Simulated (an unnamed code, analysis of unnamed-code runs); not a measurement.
# V_Br (site 2) in monolayer Nb3SBr7: energy, spin and levels, part 3 of 3

We look for the structure, spin, formation energy and gap states of neutral V_Br (site 2) in monolayer Nb3SBr7. Model: a cell of 44 host atoms with 1 Br taken out.

unnamed code; plane-wave PAW DFT, LDA and PBEsol; supercells relaxed in a periodic cell with vacuum, the primitive cell and the final single points with the Coulomb interaction cut along the normal.

So far, gap on the k-mesh (eV): step 4 (band edges against the vacuum level) 0.821.

**6. Energies and states on the vacuum scale**

Level of this step: plane-wave PAW DFT, LDA, Coulomb cut-off along the normal; single point of a defect in a monolayer on the structure relaxed with LDA (unnamed code).

Single points with the cut-off give energies without the images along the normal, and levels against the vacuum; the images in the plane remain.

The cell differs from the one that the last finished run ended in (c 17.000 → 34.000 Å).

The input, q0_M1.point.lda/input.yaml:

```yaml
crystal:
  lattice:
    - [13.94861656, -5.6e-07, 0.0]
    - [-6.97430779, 12.07985657, 0.0]
    - [0.0, 0.0, 34.0]
  atoms:
    - { symbol: Nb, position: [0.19150764, 0.34668835, 0.49822664] }
    - { symbol: Nb, position: [0.40051777, 0.05478276, 0.50168697] }
    - { symbol: Nb, position: [0.38726892, 0.3453468, 0.49847546] }
[... 4 atom lines left out ...]
    - { symbol: Br, position: [0.50003348, 0.2537752, 0.46251603] }
[... 14 atom lines left out ...]
    - { symbol: Nb, position: [0.70435812, 0.34513742, 0.4983769] }
[... 8 atom lines left out ...]
    - { symbol: Br, position: [0.58523638, 0.17484179, 0.54389211] }
[... 8 atom lines left out ...]
    - { symbol: Br, position: [0.82357137, 0.65827703, 0.540567] }
    - { symbol: Br, position: [0.5810668, 0.65844623, 0.54064127] }
    - { symbol: Br, position: [0.58366696, 0.91834666, 0.54215262] }
  periodic: [true, true, false]
basis:
  ecutwfc: 420
  xc_grid: 2
hamiltonian:
  xc: lda
kpoints:
  mp_grid: { grid: [1, 1, 1] }
magnetization:
  spin_polarized: true
  initial_magnetization: 1
  spin_locking: { lock_magnetization: hard }
scf:
  occupations: { method: fixed }
  max_iter: 100
output:
  forces: true
  eigenvalues: true
  eigenstates: { localisation: true }
  populations: true
  band_densities: [{ bands: [v1, v1] }, { bands: [c1, c1] }]
  write_density: true
  write_potential: true
  volumetric_format: npy
checkpoint:
  write: "../q0_M1.point.lda.run"
  compress: false
  write_wavefunctions: false
  write_every: 100000
```

Run with:

```sh
$ dft run input.yaml --threads 4 --pin off --max-ram 10362MiB --backend cpu --events-out ev --progress --plain --runs-dir out
```

Numbers of over 12 decimals in the logs are rounded to 6 here.

Output:

```text
[...]
Crystal: 43 atoms, lattice volume = 5728.908 Å³
Basis set: ecut = 420 eV, 112091 PW (Γ), exchange–correlation on 192×192×480 points (8 copies of the dense FFT grid, shifted against one another)
Bands: 228, of which v1, the nominal top of the filled ones, is band 185 counted from 1 (184 counted from 0)
Symmetry: 1 space group operations
[...]
k-points: 1
[...]
Starting moments: Σ|m| = 1 μB on 43 of 43 sites
[...]
SCF iter   1: F=—  HF=-129579.684013 eV  |F-HF|=—  |Δ(HF+E_count)|=         —  Δρ=1.13e-2 (↑1.09e-2 ↓1.13e-2)  dr2=4.84e1  dr2_m=2.06e-2  M=1.000 μB ∫|m|=1.013 μB  β_m=0.30  ethr=3.10e-3  ⟨swp⟩=8.0  Hψ=2306  notcnv=0  defer=80
[...]
SCF iter  27: F=-129564.807067 eV  HF=-129564.807067 eV  |F-HF|=6.84e-10  |Δ(HF+E_count)|=  4.22e-10  Δρ=9.33e-8 (↑9.33e-8 ↓7.85e-8)  dr2=6.36e-10  dr2_m=2.64e-10  M=1.000 μB ∫|m|=1.126 μB  ethr=2.26e-12  ⟨swp⟩=8.0  Hψ=2346  notcnv=0
SCF 1 converged in 27 iterations: F = -129564.807067 eV  dr2 = 6.36e-10
[...]
SCF converged after 27 iterations
[...]
Magnetization: 1.0000 μB (185.0000 up, 184.0000 down)
Absolute magnetization: 1.1247 μB (∫|ρ↑−ρ↓|, with the PAW one-centre terms)
[...]
Per-site moments (μB) at R_I (Å): [(0.043885, 0.984063), (0.014216, 0.979901), (0.055424, 0.967647), [... 40 left out ...]
Free energy (F): -129564.807067 eV
[...]
Internal energy: -129564.807067 eV  (E = F + TS)
E sigma→0 (E₀):  -129564.807067 eV
Fermi energy:    -4.850122 (↑ -4.850122, ↓ -5.539720) eV
[...]
--- Forces (eV/Å), atoms counted from 1 ---
  atom   1  Nb    -0.00615570    -0.00242013     0.01829296
  atom   2  Nb     0.00258617     0.00098199     0.01758413
  atom   3  Nb     0.00015987    -0.00694922     0.02652959
  atom   4  S     -0.00488512    -0.00846370    -0.01224039
  [... 3 atoms left out ...]
  atom   8  Br    -0.00173761    -0.00168471    -0.00256420
  atom   9  Br    -0.00363622     0.00652903    -0.01031460
  [... 13 atoms left out ...]
  atom  23  Nb     0.00327251    -0.00000224     0.02712258
  [... 2 atoms left out ...]
  atom  26  S     -0.00150013    -0.00111894    -0.00593972
  [... 2 atoms left out ...]
  atom  29  Br    -0.00593744     0.00263071    -0.01316519
  [... 2 atoms left out ...]
  atom  32  Br     0.00147038     0.00104511    -0.00846121
  [... 8 atoms left out ...]
  atom  41  Br     0.00213284     0.00313416    -0.00601257
  atom  42  Br    -0.00069630    -0.00149225    -0.00604092
  [... 1 atom left out ...]
  max |Σ_I F_I| component: 6.50e-6 eV/Å
--- Band table (eV) ---
[...]
° read free of the cell's end (the report's vacuum.weakly_bound_levels)
--- Löwdin populations: 43 sites ---
  site symbol       q [e]    m [muB]
     0     Nb     12.7152     0.0665
     1     Nb     12.7071     0.0240
     2     Nb     12.6708     0.0936
     3      S      6.0376    -0.0014
  [... 3 atoms left out ...]
     7     Br      7.1224    -0.0010
     8     Br      7.1025    -0.0015
  [... 13 atoms left out ...]
    22     Nb     12.6710     0.0928
  [... 2 atoms left out ...]
    25      S      6.0372    -0.0014
  [... 2 atoms left out ...]
    28     Br      7.0078     0.0290
  [... 2 atoms left out ...]
    31     Br      7.1020    -0.0015
  [... 8 atoms left out ...]
    40     Br      7.1094     0.0016
    41     Br      7.1087     0.0016
  [... 1 atom left out ...]
  spilling = 0.005549 (of n_electrons = 369.000000)
--- Band densities, each state counted as filled ---
  window                                       electrons  max residual (eV)  cut levels
  bands: [v1, v1]                    1.000000 + 1.000000             1.1e-4           0
  bands: [c1, c1]                    1.000000 + 1.000000             2.4e-4           0
```

Run time: 4.2 min. Hardware: 4 threads of Arm Neoverse V1, shared host; peak memory 7 GiB.

With the cut-off the largest force on the relaxed structure is 0.027 eV/Å, so the structure stays at rest.

From eigenstates.tsv, first k-point; energies on the run's zero. The participation number counts the atoms that a state is spread over, of 43; bands count from 0.

```
spin  band  energy (eV)  occupation  participation  largest share on  share
down   178       -5.740        1.00           12.1              Nb12   0.15
down   179       -5.718        1.00            9.9               Nb2   0.21
down   180       -5.647        1.00           13.2              Nb34   0.13
down   181       -5.610        1.00           15.7              Nb35   0.13
down   182       -5.568        1.00           10.3              Nb24   0.21
down   183       -5.540        1.00           15.1              Nb13   0.12
down   184       -4.752        0.00           12.2               Nb2   0.18
down   185       -4.740        0.00           21.7              Nb33   0.08
down   186       -4.678        0.00           13.2              Nb25   0.13
down   187       -4.641        0.00           15.1              Nb35   0.13
down   188       -4.228        0.00            9.8              Nb23   0.21
  up   179       -5.733        1.00           16.0               Nb2   0.14
  up   180       -5.698        1.00           19.6              Nb34   0.09
  up   181       -5.632        1.00           17.8              Nb12   0.11
  up   182       -5.582        1.00           15.5              Nb33   0.12
  up   183       -5.582        1.00           10.1              Nb24   0.21
  up   184       -4.850        1.00           14.3              Nb13   0.14
  up   185       -4.776        0.00           13.3               Nb1   0.12
  up   186       -4.757        0.00            8.5              Nb14   0.19
  up   187       -4.686        0.00           10.0              Nb24   0.18
  up   188       -4.274        0.00           10.0               Nb3   0.20
  up   189       -3.900        0.00           11.2              Nb34   0.17
```

Under LDA at the zone centre alone, the highest filled state is spin up, spread over 14 of 43 atoms, and the lowest empty one, 0.07 eV above it, is spin up, spread over 13 of 43 atoms.

Löwdin populations of the atoms near the centre, and their excess over far atoms of the same element, which can also hold differences between inequivalent host sites (the log counts sites from 0):

```
atom  distance from the centre (Å)  electrons  excess
Nb23                          2.79     12.671  -0.039
 Nb3                          2.80     12.671  -0.039
 Br8                          3.33      7.122   0.076
Br41                          3.34      7.109   0.063
Br42                          3.35      7.109   0.062
Br32                          3.42      7.102   0.055
 Br9                          3.43      7.103   0.056
 S26                          3.55      6.037   0.011
```

The largest moments in the atoms' spheres: Nb13 0.11, Nb34 0.11, Nb3 0.06, Nb23 0.05, Nb1 0.04, Nb25 0.04 μB.

Spin density in the ca plane at fractional y = 0.419, through the centre, with atoms of S and Br within 0.45 Å of it.

Ten even steps from '0' (-0.13 × 1e-2 e/Å³) to '9' (2.34 × 1e-2 e/Å³), each cell a mean:
```
00000000000100000265100000000000000000000000
00000000000110000166100000000000000000000000
00000000000000000011000000000000000000000000
00000000000000011000000012100000000000000000
00000000000000011000000012100000000000000000
00000000001110001011100000000000000000000000
00000000001110000299410000000000000000000000
00000000000000000266310000000000000000000000
00000000000000000011110000000000000000000000
00000000000000000000000000000000000000000000
00000000000000000001100000000000000000000000
00000000000000000122210000000000000000000000
00000000000110000288410000000000000000000000
00000000001110000178300000000000000000000000
00000000000100011000000000000000000000000000
00000000000000011000000012100000000000000000
00000000000000000000000011100000000000000000
00000000000100000022100000000000000000000000
00000000000110000287100000000000000000000000
00000000000000000144100000000000000000000000
00000000000000000000000000000000000000000000
00000000000000000000000011000000000000000000
00000000000000000000000011000000000000000000
00000000000000000011000000000000000000000000
```
Columns run along c (16.0 Å, from fractional 0.31 to 0.78 of the cell), rows up along a (13.9 Å). Atoms in or near the plane, at fractional coordinates: S at (0.55, 0.33), Br at (0.54, 0.08), S at (0.55, 0.83).

Electrostatic potential energy in the ca plane at fractional y = 0.419, through the centre, with atoms of S and Br within 0.45 Å of it. With pseudopotentials it is smooth inside the atoms' cores, unlike the true potential.

Ten even steps from '0' (-26 eV) to '9' (0 eV), each cell a mean:
```
99999999999876566423578999999999999999999999
99999999999987665200478889999999999999999999
99999999999998887545652125899999999999999999
99999999999999988877620001799999999999999999
99999999999999988766630002799999999999999999
99999999999988776312566568999999999999999999
99999999999876555311478999999999999999999999
99999999999876567655678999999999999999999999
99999999999988888888889999999999999999999999
99999999999999999999999999999999999999999999
99999999999999999998899999999999999999999999
99999999999988788877888999999999999999999999
99999999999875456544678999999999999999999999
99999999999986665200468899999999999999999999
99999999999998876433564346899999999999999999
99999999999999988777620001799999999999999999
99999999999999988777620001799999999999999999
99999999999988876433565457999999999999999999
99999999999876565200478899999999999999999999
99999999999876666544678899999999999999999999
99999999999988888877631258999999999999999999
99999999999999999987200005999999999999999999
99999999999999999987300006999999999999999999
99999999999988788777654478999999999999999999
```
Columns run along c (16.0 Å, from fractional 0.31 to 0.78 of the cell; values clipped at the 3rd and 97th percentile), rows up along a (13.9 Å). Atoms in or near the plane, at fractional coordinates: S at (0.55, 0.33), Br at (0.54, 0.08), S at (0.55, 0.83).

Valence density in the ca plane at fractional y = 0.419, through the centre, with atoms of S and Br within 0.45 Å of it. It is the smooth field of the valence electrons, not physical close to the nuclei.

Ten even steps from '0' (0.0 e/Å³) to '9' (1.1 e/Å³), each cell a mean:
```
00000000000124543354221100000000000000000000
00000000000123443598422210000000000000000000
00000000000001112354457874100000000000000000
00000000000000011233489488300000000000000000
00000000000000011233479886200000000000000000
00000000000012223477434432000000000000000000
00000000000124554576311000000000000000000000
00000000000124443221000000000000000000000000
00000000000001111000000000000000000000000000
00000000000000000000000000000000000000000000
00000000000000000000000000000000000000000000
00000000000012221100000000000000000000000000
00000000000124553332100000000000000000000000
00000000000123444587421110000000000000000000
00000000000001122466446653100000000000000000
00000000000000011233489688300000000000000000
00000000000000011233479687300000000000000000
00000000000012222465445652100000000000000000
00000000000124544598421110000000000000000000
00000000000123443333222110000000000000000000
00000000000001111112478752000000000000000000
00000000000000000013794795100000000000000000
00000000000000000012797894100000000000000000
00000000000012221112356531000000000000000000
```
Columns run along c (16.0 Å, from fractional 0.31 to 0.78 of the cell), rows up along a (13.9 Å). Atoms in or near the plane, at fractional coordinates: S at (0.55, 0.33), Br at (0.54, 0.08), S at (0.55, 0.83).

Formation energy from total energies, with Br (solid Br2 (Cmce)) as references:

| total moment (μB) | formation energy (eV) |
| --- | --- |
| 1 | 2.72 |
| 3 | 3.37 |

**7. The same structures under PBEsol**

PBEsol on the structures relaxed with LDA shows how much of the energy belongs to the functional at a fixed structure; lattice and atoms are not at rest under it.

q0_M1.point.pbesol/input.yaml, as its differences from q0_M1.point.lda/input.yaml of step 6:

```diff
@@ -24,3 +24,3 @@
 hamiltonian:
-  xc: lda
+  xc: pbesol
 kpoints:
@@ -37,10 +37,4 @@
   eigenvalues: true
-  eigenstates: { localisation: true }
-  populations: true
-  band_densities: [{ bands: [v1, v1] }, { bands: [c1, c1] }]
-  write_density: true
-  write_potential: true
-  volumetric_format: npy
 checkpoint:
-  write: "../q0_M1.point.lda.run"
+  write: "../q0_M1.point.pbesol.run"
   compress: false
```

Output:

```text
[...]
Crystal: 43 atoms, lattice volume = 5728.908 Å³
Basis set: ecut = 420 eV, 112091 PW (Γ), exchange–correlation on 192×192×480 points (8 copies of the dense FFT grid, shifted against one another)
Bands: 228, of which v1, the nominal top of the filled ones, is band 185 counted from 1 (184 counted from 0)
Symmetry: 1 space group operations
[...]
k-points: 1
[...]
Starting moments: Σ|m| = 1 μB on 43 of 43 sites
[...]
SCF iter   1: F=—  HF=-131426.344477 eV  |F-HF|=—  |Δ(HF+E_count)|=         —  Δρ=1.12e-2 (↑1.08e-2 ↓1.12e-2)  dr2=4.78e1  dr2_m=2.05e-2  M=1.000 μB ∫|m|=1.014 μB  β_m=0.30  ethr=3.10e-3  ⟨swp⟩=8.0  Hψ=2168  notcnv=0  defer=80
[...]
--- Forces (eV/Å), atoms counted from 1 ---
  atom   1  Nb    -0.03630704    -0.01395577     0.02477255
  atom   2  Nb     0.00262319     0.03909734     0.03778646
  atom   3  Nb     0.10894143     0.00069634     0.06904140
  atom   4  S     -0.01021526    -0.00173085     0.27056473
  [... 3 atoms left out ...]
  atom   8  Br    -0.00184511     0.00870535    -0.16126043
  atom   9  Br    -0.02574481    -0.01298227     0.17779498
  [... 13 atoms left out ...]
  atom  23  Nb    -0.10519973     0.00742955     0.06928262
  [... 2 atoms left out ...]
  atom  26  S      0.00347733     0.00591730     0.27674376
  [... 2 atoms left out ...]
  atom  29  Br    -0.08164177     0.04282485    -0.21858673
  [... 2 atoms left out ...]
  atom  32  Br     0.02361013    -0.01858568     0.17959318
  [... 8 atoms left out ...]
  atom  41  Br    -0.05550213    -0.04850705     0.17103599
  atom  42  Br     0.05701310    -0.05309567     0.17118744
  [... 1 atom left out ...]
  max |Σ_I F_I| component: 7.30e-6 eV/Å
--- Band table (eV) ---
[...]
° read free of the cell's end (the report's vacuum.weakly_bound_levels)
[key lines of the parts left out:]
SCF converged after 28 iterations
Magnetization: 1.0000 μB (185.0000 up, 184.0000 down)
Free energy (F): -131412.216011 eV
Fermi energy:    -4.652551 (↑ -4.652551, ↓ -5.331444) eV
```

The job ended after 3.3 min (4 threads; peak memory 7.4 GiB; 13 min of CPU time).

Formation energy from total energies, with Br (solid Br2 (Cmce)) as references:

```csv
total moment (μB),formation energy (eV)
1,2.55
3,3.13
```

Against LDA the formation energy goes from 2.72 to 2.55 eV.

**8. Outcome**

```json
{
  "valence top of the perfect sheet below vacuum": "5.58 eV",
  "gap of the perfect sheet (LDA)": "0.82 eV",
  "largest displacement, common shift taken out": "0.17 Å",
  "atoms nearest to the centre": "Nb 2.79, Nb 2.80, Br 3.33, Br 3.34, Br 3.35, Br 3.42, Br 3.43 Å",
  "formation energy, elements as references (LDA)": "2.72 eV",
  "formation energy, elements as references (PBEsol)": "2.55 eV",
  "moment of the lowest state among those obtained": "1 μB",
  "levels over 0.1 eV inside the gap, on about a quarter of the atoms or fewer": "0"
}
```

**Reading.** Under LDA the neutral defect costs 2.72 eV against the perfect sheet and the elements' reference phases, lowest with the moment held at 1 μB; the state with 3 μB lies 0.65 eV higher. At the first k-point no level inside the gap and clear of its edges is confined to about a quarter of the atoms or fewer. Across LDA and PBEsol the formation energy spans 0.16 eV on one structure. Limits: the images lie 13.9 Å apart in the plane; semilocal functionals make the gap too small and spread bound carriers; Kohn–Sham levels are not transition levels, and excitons, strong in sheets, are left out; a free-standing sheet, no substrate.

[Logs are printed without paths, hosts, clocks, repeated set-up lines and the standing remarks that a program may print on its own settings, such as how far it seeks lower states.]

[Hosts, paths, dates, database ids (printed as entryN), source tags and the programs' standing remarks are cut or masked in the printed files.]

[Maps of the electrostatic potential energy from the unnamed code leave out the sawtooth potential of an applied field or a dipole correction, so their vacuum need not be flat.]
